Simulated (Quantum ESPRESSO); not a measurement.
# Energy-loss spectra of CaSe at finite momentum

What would EELS show for CaSe at finite q? The cell comes from an older database entry, whose edges can differ from later determinations, mostly by under a per cent.

Calculated with Quantum ESPRESSO 7.5; DFT, PBE, plane waves with norm-conserving potentials (PseudoDojo), scalar-relativistic, Liouville-Lanczos linear response at finite momentum transfer.

This is a report of a sequence of runs, with most program output left out.

The database entry behind the starting cell differs from later determinations by our own check (0.1 to 0.3 % short, probably kX units), so it need not match the best structure at ambient conditions.

### 1. Starting point

Symmetry: Fm-3m, No. 225, cubic system. Conventional cell: a = 5.912 Å, b = 5.912 Å, c = 5.912 Å, α = 90.00°, β = 90.00°, γ = 90.00°. Se has 6 Ca at 2.96 Å nearest. Ca has 6 Se at 2.96 Å nearest. Farther neighbours and most contacts between anions are not listed.

### 2. Ground state

The self-consistent density comes first; it also tells whether there is a gap, which decides the occupations and the need for a Drude term.

This step: DFT, PBE, plane waves with norm-conserving potentials (PseudoDojo), scalar-relativistic, ground state (Quantum ESPRESSO 7.5).

scf.in

```
&control
  calculation = 'scf'
  prefix = 'x'
  outdir = './tmp'
  pseudo_dir = './'
  verbosity = 'high'
/
&system
  ibrav = 0
  nat = 2
  ntyp = 2
  ecutwfc = 70
  occupations = 'smearing'
  smearing = 'fd'
  degauss = 0.003675
  nbnd = 17
/
&electrons
  conv_thr = 1e-09
  electron_maxstep = 100
/
ATOMIC_SPECIES
  Se 1.0 Se.upf
  Ca 1.0 Ca.upf
CELL_PARAMETERS angstrom
  0.000000000000 2.956000000000 2.956000000000
  2.956000000000 0.000000000000 2.956000000000
  2.956000000000 2.956000000000 0.000000000000
ATOMIC_POSITIONS crystal
  Se 0.500000000000 0.500000000000 0.500000000000
  Ca 0.000000000000 0.000000000000 0.000000000000
K_POINTS automatic
  7 7 7 0 0 0
```

Started as:

```console
$ mpirun -n 4 pw.x -nk 4 -in scf.in
```

Wall time 5.8 s (4 MPI ranks of Arm Neoverse V2, shared host); peak memory 0.07 GiB; 23 s of CPU time.

Numbers from this step:

| Quantity | Value |
| --- | --- |
| total energy | -320.2 Ry |
| gap on the k-mesh | 2.092 eV |
| direct gap on the mesh | 3.001 eV |

There is a gap, 2.09 eV on this mesh (points off the mesh can give less).

### 3. Ground state with the final occupations

The ground state once more, with the occupations that the first run showed to fit.

Edit scf.in of step 2 so:

```diff
@@ -12,6 +12,3 @@
   ecutwfc = 70
-  occupations = 'smearing'
-  smearing = 'fd'
-  degauss = 0.003675
-  nbnd = 17
+  occupations = 'fixed'
 /
```

Started as:

```console
$ mpirun -n 4 pw.x -nk 4 -in scf.in
```

Elapsed: 4.2 s, on 4 MPI ranks; peak memory 0.07 GiB; 16 s of CPU time.

### 4. Loss function, TDDFT

The inverse dielectric function at finite momentum is what electrons and inelastic X-rays measure.

This step: DFT, PBE, plane waves with norm-conserving potentials (PseudoDojo), scalar-relativistic, Liouville-Lanczos linear response at finite momentum transfer (Quantum ESPRESSO 7.5).

eels.in

```
&lr_input
  prefix = 'x'
  outdir = './tmp'
  restart = .false.
/
&lr_control
  calculator = 'lanczos'
  itermax = 300
  q1 = 0.1996
  q2 = 0.0
  q3 = 0.0
  approximation = 'TDDFT'
  pseudo_hermitian = .true.
/
```

spectrum.in

```
&lr_input
  prefix = 'x'
  outdir = './tmp'
  eels = .true.
  itermax0 = 300
  itermax = 20000
  extrapolation = 'osc'
  epsil = 0.02205
  units = 1
  start = 0.0
  end = 40
  increment = 0.08
/
```

Started as:

```console
$ mpirun -n 4 turbo_eels.x -nk 4 -in eels.in
$ turbo_spectrum.x -in spectrum.in
```

Wall time 3.7 min (4 MPI ranks); peak memory 0.21 GiB; 15 min of CPU time.

Read-outs, printed or worked out from the files:

* f-sum rule violated by: 61.68 %
* centre of weight of the strongest loss peak in the window: 15.36 eV

|q| = 0.30 Å⁻¹. The momentum lies along (1.00, 0.00, 0.00); sum at mesh points, not converged in k. The loss function −Im 1/ε(q,E), q = 0.30 Å⁻¹ by energy loss; read off at these points:

energy loss (eV), loss function −Im 1/ε(q,E), q = 0.30 Å⁻¹ and a bar from the least value:
```
      0.0       0.00 
      2.0       0.00 
      4.0       0.01 
      6.0       0.10 ##
      8.0       0.25 #####
     10.0       0.46 #########
     12.0       0.80 ################
     14.0       1.33 ##########################
     15.4       1.56 ##############################
     16.0       1.51 #############################
     18.0       0.97 ###################
     20.0       0.55 ###########
     22.0       0.36 #######
     24.0       0.30 ######
     26.0       0.30 ######
     28.0       0.35 #######
     30.0       0.44 ########
     32.0       0.51 ##########
     33.0       0.52 ##########
     34.0       0.51 ##########
     36.0       0.47 #########
     38.0       0.42 ########
     40.0       0.36 #######
```

The most distinct maxima of the loss function −Im 1/ε(q,E), q = 0.30 Å⁻¹ lie at 15.4 and 33.0 eV, the highest at 15.4 eV.

### 5. Loss function, RPA

Edit eels.in of step 4 so:

```diff
@@ -11,3 +11,3 @@
   q3 = 0.0
-  approximation = 'TDDFT'
+  approximation = 'RPA_with_CLFE'
   pseudo_hermitian = .true.
```

spectrum.in is that of step 4.

The job ended after 3.6 min (4 MPI ranks; peak memory 0.21 GiB).

Read-outs, printed or worked out from the files:

```
f-sum rule violated by                                    : 64.08 %
centre of weight of the strongest loss peak in the window : 15.31 eV
```

|q| = 0.30 Å⁻¹. The momentum lies along (1.00, 0.00, 0.00); sum at mesh points, not converged in k. The loss function −Im 1/ε(q,E), q = 0.30 Å⁻¹ by energy loss; read off at these points:

energy loss (eV), loss function −Im 1/ε(q,E), q = 0.30 Å⁻¹ and a bar from the least value:
```
      0.0       0.00 
      2.0       0.00 
      4.0       0.01 
      6.0       0.10 ##
      8.0       0.25 #####
     10.0       0.44 #########
     12.0       0.78 ################
     14.0       1.28 ###########################
     15.3       1.44 ##############################
     16.0       1.38 #############################
     18.0       0.93 ###################
     20.0       0.58 ############
     22.0       0.41 #########
     24.0       0.34 #######
     26.0       0.33 #######
     28.0       0.36 ########
     30.0       0.41 #########
     32.0       0.44 #########
     34.0       0.41 #########
     36.0       0.38 ########
     38.0       0.36 ########
     40.0       0.36 #######
```

The centre of weight of the strongest loss peak goes from 15.4 to 15.3 eV, at about the same cost.

### 6. Results

- centre of weight of the strongest loss peak in the window (loss function, TDDFT, q = 0.30 per Å): 15.4 eV
- centre of weight of the strongest loss peak in the window (loss function, RPA, q = 0.30 per Å): 15.3 eV

**Reading.** The centre of weight of the loss peak changes by under 1 % in “loss function, RPA”. At q = 0.30 Å⁻¹ the loss function has distinct maxima near 15.4 eV and 33.0 eV. Heights and fine structure depend on the k-mesh and the broadening typed, and on the length of the Lanczos chain. The window ends at 40 eV, and stronger loss can lie above it. Excitons are missing, and the PBE gap shifts the onset of loss.

[Machine, clock, banner and «Message from routine» lines are left out of the logs.]

[Logs are printed without paths, hosts, clocks, repeated set-up lines and the standing remarks that a program may print on its own settings, such as how far it seeks lower states.]

[Hosts, paths, dates, database ids (printed as entryN), source tags and the programs' standing remarks are cut or masked in the printed files.]
